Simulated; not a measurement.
## CuI (F-43m): least direct gap against volume

The cell of CuI (F-43m) is scaled evenly and the response computed anew at each volume, on one mesh.

Cell: a, b, c = 4.287, 4.287, 4.287 Å (primitive vectors), 2 atoms.

Method: PBE, independent particles, k-mesh 6×6×6 with interpolation inside its cells, Gaussian parameter 0.1 eV.

Launch of the response step: `dft run input.yaml --threads 4 --pin off --max-ram 8192MiB --backend cpu --events-out ev --progress --plain --runs-dir out`. The series took 46 s in all, on 4 threads of Intel(R) Xeon(R) Processor @ 2.70GHz, with other jobs on the host.

```
V/V₀  V (Å³, primitive cell)  least direct gap (eV)
0.94                   52.38                      ?
0.96                   53.49                  1.232
0.98                   54.60                  1.175
1.00                   55.72                  1.121
1.02                   56.83                  1.071
1.04                   57.95                  1.023
1.06                   59.06                  0.978
```

For small changes the quantity should be close to linear in ln V.

Working, on the rows shown:

| x = ln(V/V₀) | y = least direct gap |
| --- | --- |
| -0.040822 | 1.232 |
| -0.0202027 | 1.175 |
| 0 | 1.121 |
| 0.0198026 | 1.071 |
| 0.0392207 | 1.023 |
| 0.0582689 | 0.978 |

Means: x̄ = 0.0093779, ȳ = 1.1. Σ(x − x̄)(y − ȳ) = -0.01761, Σ(x − x̄)² = 0.006873. Slope = -0.01761 / 0.006873 = -2.562; intercept = ȳ − slope · x̄ = 1.124. The line misses the rows shown by at most 0.0034 eV.

Question: Fill in the last column of the withheld row.

Answer: At x = -0.061875 the line gives y = 1.2825 eV. The run gave 1.292 eV, so the extrapolation is off by 0.0095 eV, 3 % of the range in the table.

Between the rows on either side of x = 0 the slope is (1.071 − 1.175) / (0.019803 − (-0.020203)) = -2.6. That is a volume deformation potential of -2.6 eV: the least direct gap on this mesh widens by 26 meV for each per cent of compression. The cell comes from an older database entry, whose edges can be off by a per cent or so. PBE gaps are as a rule too small. Spin-orbit coupling is left out.

[Logs are printed without paths, hosts, clocks, repeated set-up lines and the standing remarks that a program may print on its own settings, such as how far it seeks lower states.]
